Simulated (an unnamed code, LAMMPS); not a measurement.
# Localised basis functions on amorphous Si0.6Ge0.4 (161 atoms)

Aim: test how closely localised support functions follow the reference on amorphous Si0.6Ge0.4 (161 atoms), and at what cost. A setting counts as converged where the r.m.s. difference of forces stays under 1 % of the r.m.s. force.

Method: Kohn-Sham DFT, PBE, PAW (set soft_2), plane waves, in the unnamed code.

### Step 1. The structure

The cell holds 161 atoms: 97 Si and 64 Ge. Cell: a = 15.017 Å, b = 15.017 Å, c = 15.017 Å, α = 90.0°, β = 90.0°, γ = 90.0°. 161 atoms (97 Si, 64 Ge) placed at random at 3.62 g/cm³, melted at 3500 K for 10 ps at fixed volume with the Tersoff potential (Tersoff, Phys. Rev. B 39, 5566 (1989)). Quenched from 3500 K to 700 K at 10 K/ps and fixed volume, held 5 ps.

Limits known from the start: The quench rate of 10 K/ps is many orders above laboratory rates, so the cell is likely richer in defects and strain than a real sample. The network of bonds at the start is that of the classical potential that made the cell, and needn't be the one that DFT or experiment would give. Sampling is at Γ alone, for a cell whose shortest periodic width is 15 Å.

### Step 2. The classical run that made the cell

A classical potential supplies the starting structure, since it reaches far longer times than DFT.

This step: classical MD, Tersoff potential (Tersoff, Phys. Rev. B 39, 5566 (1989)) (LAMMPS 22 Jul 2025 - Update 4).

in.lmp reads:

```
# melt-quench of Si97Ge64
units metal
atom_style atomic
boundary p p p
region box block 0 15.0171 0 15.0171 0 15.0171
create_box 2 box
mass 1 28.0850   # Si
mass 2 72.6300   # Ge
create_atoms 1 random 97 208157 NULL overlap 1.99 maxtry 2000
create_atoms 2 random 64 208164 NULL overlap 1.99 maxtry 2000
pair_style tersoff
pair_coeff * * SiCGe.tersoff Si(D) Ge
neigh_modify delay 0 every 1 check yes
thermo_style custom step time temp pe press density
thermo_modify norm yes
timestep 0.001
thermo 100
min_style cg
minimize 1e-4 1e-4 200 2000
reset_timestep 0
velocity all create 3500 208158 mom yes dist gaussian
fix lim all nve/limit 0.05
fix lan all langevin 3500 3500 0.1 208159 zero yes
thermo 500
run 1000 post no
unfix lim
unfix lan
thermo 1666
fix md all nvt temp 3500 3500 0.1
run 10000 post no
unfix md
thermo 28000
fix md all nvt temp 3500 700 0.1
run 280000 post no
unfix md
thermo 2500
fix md all nvt temp 700 700 0.1
run 5000 post no
unfix md
write_dump all custom glass.dump id type xs ys zs modify sort id
```

Launch:

```
$ lmp -in in.lmp -log none -nocite
```

Numbers of over 12 decimals in the logs are rounded to 6 here.

Log:

```text
LAMMPS (22 Jul 2025 - Update 4)
Created orthogonal box = (0 0 0) to (15.0171 15.0171 15.0171)
Created 97 atoms
Created 64 atoms
   Step          Time           Temp          PotEng         Press         Density
         0   0              0             -1.8808736      196253.99      3.6150096
        47   0.047          0             -3.4772842      19782.833      3.6150096
Minimization stats:
  Stopping criterion = energy tolerance
  Energy initial, next-to-last, final =
     -1.88087363042707  -3.47717945886151  -3.47728422977545
  Force two-norm initial, final = 113.14298 5.7014207
  Iterations, force evaluations = 47 64
   Step          Time           Temp          PotEng         Press         Density
         0   0              3500          -3.4772842      42613.235      3.6150096
       500   0.5            3665.7034     -3.3278738      21108.076      3.6150096
      1000   1              3634.4662     -3.3405719      2717.1863      3.6150096
   Step          Time           Temp          PotEng         Press         Density
      1000   1              3634.4662     -3.3405719      2717.1863      3.6150096
      1666   1.666          3780.6366     -3.3544552      17821.238      3.6150096
      3332   3.332          3376.9125     -3.323005      -14097.289      3.6150096
      4998   4.998          3212.8573     -3.326264       14538.363      3.6150096
      6664   6.664          3351.7106     -3.3177717     -2765.7236      3.6150096
      8330   8.33           3503.5394     -3.336016       7517.5035      3.6150096
      9996   9.996          3603.7307     -3.3280751     -6533.6935      3.6150096
[... 1 line left out ...]
   Step          Time           Temp          PotEng         Press         Density
[... 12 lines left out ...]
   Step          Time           Temp          PotEng         Press         Density
    291000   291            714.6546      -3.9617157      13787.999      3.6150096
    292500   292.5          771.15158     -3.9594228      7245.2809      3.6150096
    295000   295            686.01634     -3.955885       11569.502      3.6150096
    296000   296            751.30761     -3.9640739      10499.033      3.6150096
```

### Step 3. Plane-wave single point

This run is the reference for what follows, at a cutoff of 420 eV.

input.yaml reads:

```yaml
crystal:
  lattice:
    - [15.0171, 0.0, 0.0]
    - [0.0, 15.0171, 0.0]
    - [0.0, 0.0, 15.0171]
  atoms:
    - { symbol: Si, position: [0.17307, 0.73931, 0.17298] }
    - { symbol: Si, position: [0.08111, 0.91061, 0.98486] }
    - { symbol: Si, position: [0.30513, 0.61573, 0.50912] }
    - { symbol: Si, position: [0.35492, 0.29764, 0.69722] }
    - { symbol: Si, position: [0.60858, 0.77518, 0.24614] }
    - { symbol: Si, position: [0.25447, 0.61962, 0.88982] }
    - { symbol: Si, position: [0.11276, 0.32332, 0.80784] }
    - { symbol: Si, position: [0.14816, 0.13477, 0.26568] }
    - { symbol: Si, position: [0.1045, 0.92713, 0.62824] }
    - { symbol: Si, position: [0.15504, 0.51202, 0.64865] }
    - { symbol: Si, position: [0.56001, 0.5557, 0.38019] }
    - { symbol: Si, position: [0.56419, 0.86757, 0.65814] }
    - { symbol: Si, position: [0.20959, 0.50525, 0.27605] }
    - { symbol: Si, position: [0.17778, 0.70342, 0.45307] }
    - { symbol: Si, position: [0.54333, 0.2344, 0.6214] }
    - { symbol: Si, position: [0.89058, 0.15205, 0.40109] }
    - { symbol: Si, position: [0.71672, 0.0262, 0.25493] }
    - { symbol: Si, position: [0.6699, 0.38029, 0.9484] }
    - { symbol: Si, position: [0.2667, 0.14601, 0.50396] }
    - { symbol: Si, position: [0.5254, 0.41422, 0.30824] }
    - { symbol: Si, position: [0.04172, 0.77088, 0.66134] }
    - { symbol: Si, position: [0.40095, 0.93044, 0.47334] }
    - { symbol: Si, position: [0.58665, 0.13179, 0.38207] }
    - { symbol: Si, position: [0.1423, 0.09148, 0.42263] }
    - { symbol: Si, position: [0.43285, 0.75772, 0.06545] }
    - { symbol: Si, position: [0.42655, 0.82812, 0.59379] }
    - { symbol: Si, position: [0.34447, 0.41069, 0.81127] }
    - { symbol: Si, position: [0.52706, 0.71095, 0.54222] }
    - { symbol: Si, position: [0.72505, 0.8002, 0.15551] }
    - { symbol: Si, position: [0.33062, 0.29309, 0.1563] }
    - { symbol: Si, position: [0.79257, 0.59748, 0.82738] }
    - { symbol: Si, position: [0.24005, 0.26526, 0.27667] }
    [... 123 atom lines left out ...]
    - { symbol: Ge, position: [0.0008, 0.17301, 0.63777] }
    - { symbol: Ge, position: [0.66475, 0.66424, 0.34654] }
    - { symbol: Ge, position: [0.17328, 0.84656, 0.38306] }
    - { symbol: Ge, position: [0.40109, 0.35887, 0.42069] }
    - { symbol: Ge, position: [0.45664, 0.1038, 0.67572] }
    - { symbol: Ge, position: [0.31108, 0.01127, 0.92438] }
kpoints:
  mp_grid: { grid: [1, 1, 1] }
hamiltonian:
  xc: pbe
scf:
  occupations: { method: fermi_dirac, width: 0.025 }
output:
  forces: true
  stress: true
  populations: true
  dos:
    method: { smearing: { sigma: 0.15 } }
    de: 0.1
    projected: { site_lists: { Ge: [Ge], Si: [Si] } }
  eigenvalues: true
  write_density: true
  write_potential: true
  volumetric_format: npy
  elf: true
```

Launch:

```
$ dft run input.yaml --threads 8 --pin off --max-ram 15872MiB --backend cpu --events-out ev --progress --plain --runs-dir out
```

Log:

```text
Engine: dft, aarch64-unknown-linux-gnu
Pseudopotentials: kind: paw
Pseudopotential: Si, paw, valence charge 4, recommended cutoff 420 eV (normal), Si.paw
Pseudopotential: Ge, paw, valence charge 14, recommended cutoff 420 eV (normal), Ge.paw
Functional definition: PBE
  parameter kappa = 0.804
  parameter beta = 0.066725
  exchange = pbe_x(kappa = kappa, mu = beta*pi^2/3)
  correlation = pbe_c(beta = beta)
Crystal: 161 atoms, lattice volume = 3386.556 Å³
Basis set: ecut = 420 eV, 66299 PW (Γ), exchange–correlation on 216×216×216 points (8 copies of the dense FFT grid, shifted against one another)
Bands: 803, of which v1, the nominal top of the filled ones, is band 642 counted from 1 (641 counted from 0)
Symmetry: 1 space group operations
Space group: P1 (ITA 1), of the structure as read, at distance tolerance 1.5e-4 Å
k-points: 1
Non-local potential: Si, projectors of the file, l = 0: 2, l = 1: 2, l = 2: 2
Non-local potential: Ge, projectors of the file, l = 0: 2, l = 1: 2, l = 2: 3, l = 3: 1
PAW form: soft (Blöchl's): semilocal exchange-correlation on the pseudo side does not see the compensation charge
PAW one-centre angular grid: Si, 110 points (default); XC on 64 Gauss nodes
PAW one-centre angular grid: Ge, 590 points (default); XC on 64 Gauss nodes
Initial density: superposition of atomic densities (neutral atoms: chi_scale 0, normalization atom), corrected by the library's trained network
Initial wavefunctions: pseudopotential atomic-orbital guess
Functional: x = pbe(κ = 0.804, μ = 0.219515), c = pbe(β = 0.066725)
SCF iter   1: F=—  HF=-336503.331195 eV  |F-HF|=—  |Δ(HF+E_count)|=         —  Δρ=3.32e-3  dr2=2.38e0  ethr=1.77e-3  ⟨swp⟩=6.0  Hψ=3161  notcnv=0  defer=28
preconditioner: auto → LDOS  [metal: Δε(μ)=0.043 eV  Ē_g=7.650 eV  σ=0.025 eV  W_gap=0.41  n_scr=738 (ndim 8)  ℏωp=16.2 eV  f_vac=0.012  D(μ)=52.79/eV (n_scr^D=256)  β→1.0]
SCF iter   2: F=—  HF=-336503.149083 eV  |F-HF|=—  |Δ(HF+E_count)|=   1.82e-1  Δρ=1.73e-3  dr2=3.37e-1  ethr=1.86e-4  ⟨swp⟩=3.0  Hψ=1019  notcnv=0  defer=138
SCF iter   3: F=—  HF=-336503.090979 eV  |F-HF|=—  |Δ(HF+E_count)|=   5.81e-2  Δρ=6.12e-4  dr2=7.09e-2  ethr=2.62e-5  ⟨swp⟩=3.0  Hψ=1331  notcnv=0  defer=138
SCF iter   4: F=—  HF=-336503.081893 eV  |F-HF|=—  |Δ(HF+E_count)|=   9.09e-3  Δρ=2.14e-4  dr2=7.86e-3  ethr=5.52e-6  ⟨swp⟩=2.0  Hψ=863  notcnv=0  defer=138
SCF iter   5: F=—  HF=-336503.081263 eV  |F-HF|=—  |Δ(HF+E_count)|=   6.30e-4  Δρ=9.16e-5  dr2=9.02e-4  ethr=6.12e-7  ⟨swp⟩=2.0  Hψ=863  notcnv=0  defer=138
SCF iter   6: F=—  HF=-336503.081161 eV  |F-HF|=—  |Δ(HF+E_count)|=   1.02e-4  Δρ=4.17e-5  dr2=1.81e-4  ethr=7.03e-8  ⟨swp⟩=2.0  Hψ=1278  notcnv=0  defer=138
SCF iter   7: F=—  HF=-336503.081127 eV  |F-HF|=—  |Δ(HF+E_count)|=   3.39e-5  Δρ=2.00e-5  dr2=4.48e-5  ethr=1.41e-8  ⟨swp⟩=2.0  Hψ=890  notcnv=0  defer=138
SCF iter   8: F=—  HF=-336503.082946 eV  |F-HF|=—  |Δ(HF+E_count)|=   1.82e-3  Δρ=9.18e-6  dr2=9.29e-6  ethr=3.49e-9  ⟨swp⟩=2.0  Hψ=1001  notcnv=0  defer=138
SCF iter   9: F=—  HF=-336503.082944 eV  |F-HF|=—  |Δ(HF+E_count)|=   1.13e-6  Δρ=4.09e-6  dr2=1.64e-6  ethr=7.24e-10  ⟨swp⟩=2.0  Hψ=1233  notcnv=0  defer=138
SCF iter  10: F=—  HF=-336503.082944 eV  |F-HF|=—  |Δ(HF+E_count)|=   1.56e-7  Δρ=1.65e-6  dr2=2.49e-7  ethr=1.28e-10  ⟨swp⟩=2.0  Hψ=1260  notcnv=0  defer=138
SCF iter  11: F=-336503.082944 eV  HF=-336503.082944 eV  |F-HF|=3.53e-8  |Δ(HF+E_count)|=   2.17e-8  Δρ=7.62e-7  dr2=4.98e-8  ethr=7.79e-12  ⟨swp⟩=16.0  Hψ=5874  notcnv=0
SCF 1 converged in 11 iterations: F = -336503.082944 eV  dr2 = 4.98e-8
  greatest PAW one-centre occupation: 0.998 electrons in one spin orbital (limit 2), on the Ge atom at site 98 (counted from 0), in its partial waves of l = 2
SCF converged after 11 iterations
Free energy (F): -336503.082944 eV
Harris-Foulkes:  -336503.082944 eV  (|F-HF|=3.53e-8)
Internal energy: -336502.960255 eV  (E = F + TS)
E sigma→0 (E₀):  -336503.021600 eV
Entropy (-TS):   -0.122689 eV (-0.762 meV/atom)
Fermi energy:    7.266512 eV
--- Per-component energies (eV) ---
  E_band       = -9709.907069
  E_kinetic    = 11002.726840
  E_local      = -198700.300298  (includes V_loc(G=0)·N_el)
  E_nonlocal   = 29262.482574
  E_hartree    = 88774.973700
  E_xc         = -10179.442771
  E_vxc        = -8652.861664  (∫ρ·V_xc dr)
  E_paw        = -178950.191575  (= ΣΔE_a)
  E_vpaw       = -20171.931275  (= ΣTr[D̂ρ^β])
  E_aug_tail   = 0.020438  (compensation charges beyond the density's cutoff)
  E_ewald      = -77713.229163
  E_smearing   = -0.122689  (= −TS)
  E_closure    = -0.000000  (closes the sum)
  Σ components = -336503.082944   (vs F -336503.082944, Δ=0.00e0)
--- Forces (eV/Å), atoms counted from 1 ---
  atom   1  Si     0.76010093    -0.06196705    -0.10574309
  atom   2  Si     0.16930243     0.29721111     0.58389253
  atom   3  Si    -0.56475102     0.03037435     0.54148276
  atom   4  Si     0.34503012     0.21379922     0.53084399
  atom   5  Si    -0.47441072     0.94030507     0.44784301
  atom   6  Si     0.49992313     0.10134090     1.34922489
  atom   7  Si     0.81820482     0.86293699     2.07530507
  atom   8  Si    -0.37644100     0.99801630     0.80048795
  atom   9  Si    -0.82586747    -0.67205337     0.00668794
  atom  10  Si     2.08876237    -0.01631815    -0.88885820
  atom  11  Si    -1.36900973    -0.66684608     1.43662970
  atom  12  Si     0.41452092     0.27351739    -0.92655669
  atom  13  Si    -0.04687905     0.19826067    -0.05880680
  atom  14  Si    -0.19450208    -0.98483400    -0.06337871
[...]
atom 160  Ge     0.88196740    -0.54483072     0.54317682
  atom 161  Ge    -0.37575795     0.18695376     0.82521110
  max |Σ_I F_I| component: 4.65e-5 eV/Å
--- Stress (GPa, compression-positive) ---
        3.548853       0.157782      -0.663886
        0.157782       2.219875      -0.220518
       -0.663886      -0.220518       0.655659
  P = ⅓ Tr σ = 2.1415 GPa (21.415 kbar)
--- Band table (eV) ---
  k-point 0: bands = ["-17.9071", "-17.8841", "-17.8224", "-17.8100", [... 787 levels ...], "11.2277", "11.2581", "11.2731", "11.3042", "11.3204", "11.3400", "11.3524", "11.3865", "11.3954", "11.4180", "11.4375", "11.4563"]
--- Löwdin populations: 161 sites ---
  site symbol       q [e]
     0     Si      3.9402
     1     Si      3.9219
     2     Si      3.9548
[...]
160     Ge     14.0149
  spilling = 0.004779 (of n_electrons = 1284.000000)
```

It took 78 s on 8 threads of Arm Neoverse V2, shared host; peak memory 6 GiB.

Reading the cycles: dr2 is the Hartree energy of the density residual (eV), the measure of convergence; HF is the Harris–Foulkes estimate of the energy, which meets the free energy F at convergence.

Numbers from this run:

* free energy: -336503.0829 eV
* free energy per atom: -2090.0813 eV/atom
* SCF cycles: 11
* pressure: 2.141 GPa
* r.m.s. force component: 0.7013 eV/Å
* longest force: 2.823 eV/Å
* Fermi energy: 7.267 eV
* levels partly filled by over 2 per cent: 5
* spilling of the projection: 0.004779

The r.m.s. force component of 0.70 eV/Å and the pressure of 2.1 GPa set the scale for the differences below.

### Step 4. Support functions low

With localised support functions most steps grow linearly with size, though the diagonalisation grows faster unless the density matrix is cut; this run measures error and cost at this size.

This step: Kohn-Sham DFT, PBE, PAW (set soft_2), localised support functions (low) (unnamed code).

input.yaml, the sections that differ from step 3:

```yaml
scf:
  occupations: { method: fermi_dirac, width: 0.025 }
  eigensolver: { kind: { support_functions: { accuracy: low } } }
  mixing: { beta: 0.4 }
  max_iter: 150
output:
  forces: true
  eigenvalues: true
# crystal, kpoints, hamiltonian: as in step 3
```

Log:

```text
Warning: scf.eigensolver.kind.support_functions: disabling space-group detection — the functions' gradient is summed over unrotated k-points, so no spatial operation reduces the k-mesh or symmetrises the density; time reversal is kept, so that k and −k are solved as one point where they differ and the mesh holds both, and exact exchange and, on two spinor components, a DFT+U term hold to it where the run has them: [...]
settings of this run that can trade accuracy for cost: scf.eigensolver.kind.support_functions; scf.eigensolver.kind.support_functions.accuracy: low [...]
[...]
Crystal: 161 atoms, lattice volume = 3386.556 Å³
Basis set: ecut = 420 eV, 66299 PW (Γ), exchange–correlation on 216×216×216 points (8 copies of the dense FFT grid, shifted against one another)
Bands: 771, of which v1, the nominal top of the filled ones, is band 642 counted from 1 (641 counted from 0)
Symmetry: 1 space group operations
k-points: 1
[...]
SCF iter   1: F=—  HF=-336474.412967 eV  |F-HF|=—  |Δ(HF+E_count)|=         —  Δρ=3.35e-2  dr2=7.71e1  ethr=1.00e-1
[...]
SCF iter  11: F=—  HF=-336503.140121 eV  |F-HF|=—  |Δ(HF+E_count)|=   3.23e-3  Δρ=2.54e-5  dr2=3.79e-5  ethr=1.38e-8  κ⁻¹=3.1e-6(r=7)
SCF iter  12: F=-336503.142667 eV  HF=-336503.142661 eV  |F-HF|=5.73e-6  |Δ(HF+E_count)|=   2.54e-3  Δρ=1.21e-5  dr2=7.82e-6  ethr=2.95e-9
SCF 1 converged in 12 iterations: F = -336503.193245 eV  dr2 = 7.82e-6
[...]
SCF converged after 12 iterations
Stability not checked: this state was not tested for a lower state beside it, because the mixer in use, unlike msr1, does not test its closes by its own steps (another_mixer; see scf.mixing.algorithm and scf.lower_state_search)
Free energy (F): -336503.193245 eV
[...]
Internal energy: -336503.071098 eV  (E = F + TS)
E sigma→0 (E₀):  -336503.132172 eV
Entropy (-TS):   -0.122147 eV (-0.759 meV/atom)
Fermi energy:    7.266718 eV
[...]
Σ components = -336503.193245   (vs F -336503.193245, Δ=0.00e0)
--- Forces (eV/Å), atoms counted from 1 ---
  atom   1  Si     0.76033091    -0.06178142    -0.10566031
  atom   2  Si     0.16933086     0.29705223     0.58372635
  atom   3  Si    -0.56504360     0.03039673     0.54146384
  atom   4  Si     0.34524482     0.21356687     0.53100790
[...]
atom 161  Ge    -0.37583664     0.18701840     0.82524543
  max |Σ_I F_I| component: 1.79e-3 eV/Å
--- Band table (eV) ---
[...]
```

Run time: 1.7 min. Hardware: 8 threads; peak memory 5.9 GiB.

The program notes that the band table was not solved further than the SCF left it and it switched symmetry off.

Keys that differ from the reference: support_functions.accuracy = "low", scf.max_iter = 150 and scf.mixing.beta = 0.4.

Forces differ from the reference by 0.25 meV/Å r.m.s., 0.036 % of their size, well within a tolerance of 1 %; the energy by -0.69 meV/atom.

### Step 5. Support functions medium

The cell is solved in localised support functions.

This step: Kohn-Sham DFT, PBE, PAW (set soft_2), localised support functions (medium) (unnamed code).

input.yaml, the sections that differ from step 4:

```yaml
scf:
  occupations: { method: fermi_dirac, width: 0.025 }
  eigensolver: { kind: { support_functions: { accuracy: medium } } }
  mixing: { beta: 0.4 }
  max_iter: 150
# crystal, kpoints, hamiltonian, output: as in step 4
```

Log:

```text
[...]
Crystal: 161 atoms, lattice volume = 3386.556 Å³
Basis set: ecut = 420 eV, 66299 PW (Γ), exchange–correlation on 216×216×216 points (8 copies of the dense FFT grid, shifted against one another)
Bands: 771, of which v1, the nominal top of the filled ones, is band 642 counted from 1 (641 counted from 0)
Symmetry: 1 space group operations
k-points: 1
[...]
SCF iter   1: F=—  HF=-336474.412967 eV  |F-HF|=—  |Δ(HF+E_count)|=         —  Δρ=3.35e-2  dr2=7.71e1  ethr=1.00e-1
[...]
SCF iter  12: F=—  HF=-336503.142661 eV  |F-HF|=—  |Δ(HF+E_count)|=   2.54e-3  Δρ=1.21e-5  dr2=7.82e-6  ethr=2.95e-9  κ⁻¹=1.6e-6(r=7)
SCF iter  13: F=-336503.144811 eV  HF=-336503.144809 eV  |F-HF|=2.19e-6  |Δ(HF+E_count)|=   2.15e-3  Δρ=6.86e-6  dr2=2.52e-6  ethr=6.09e-10
SCF 1 converged in 13 iterations: F = -336503.193291 eV  dr2 = 2.52e-6
[...]
SCF converged after 13 iterations
[...]
Free energy (F): -336503.193291 eV
[...]
Internal energy: -336503.071127 eV  (E = F + TS)
E sigma→0 (E₀):  -336503.132209 eV
Entropy (-TS):   -0.122164 eV (-0.759 meV/atom)
Fermi energy:    7.266783 eV
[...]
Σ components = -336503.193291   (vs F -336503.193291, Δ=0.00e0)
--- Forces (eV/Å), atoms counted from 1 ---
  atom   1  Si     0.76033634    -0.06179447    -0.10565011
  atom   2  Si     0.16932237     0.29708034     0.58371545
  atom   3  Si    -0.56500345     0.03045025     0.54148691
  atom   4  Si     0.34522743     0.21356385     0.53099358
[...]
atom 161  Ge    -0.37587269     0.18699757     0.82524405
  max |Σ_I F_I| component: 1.86e-3 eV/Å
--- Band table (eV) ---
[...]
```

It took 1.9 min on 8 threads; peak memory 5.9 GiB.

Keys that differ from the reference: support_functions.accuracy = "medium", scf.max_iter = 150 and scf.mixing.beta = 0.4.

Forces differ from the reference by 0.24 meV/Å r.m.s., 0.034 % of their size, well within a tolerance of 1 %; the energy by -0.69 meV/atom. It took 1.9 min and 13 cycles; the reference's time can't be set against it, since the two runs asked for unlike analyses.

(Continued in part 2 of 3.)

[Logs are printed without paths, hosts, clocks, repeated set-up lines and the standing remarks that a program may print on its own settings, such as how far it seeks lower states.]

[Hosts, paths, dates, database ids (printed as entryN), source tags and the programs' standing remarks are cut or masked in the printed files.]
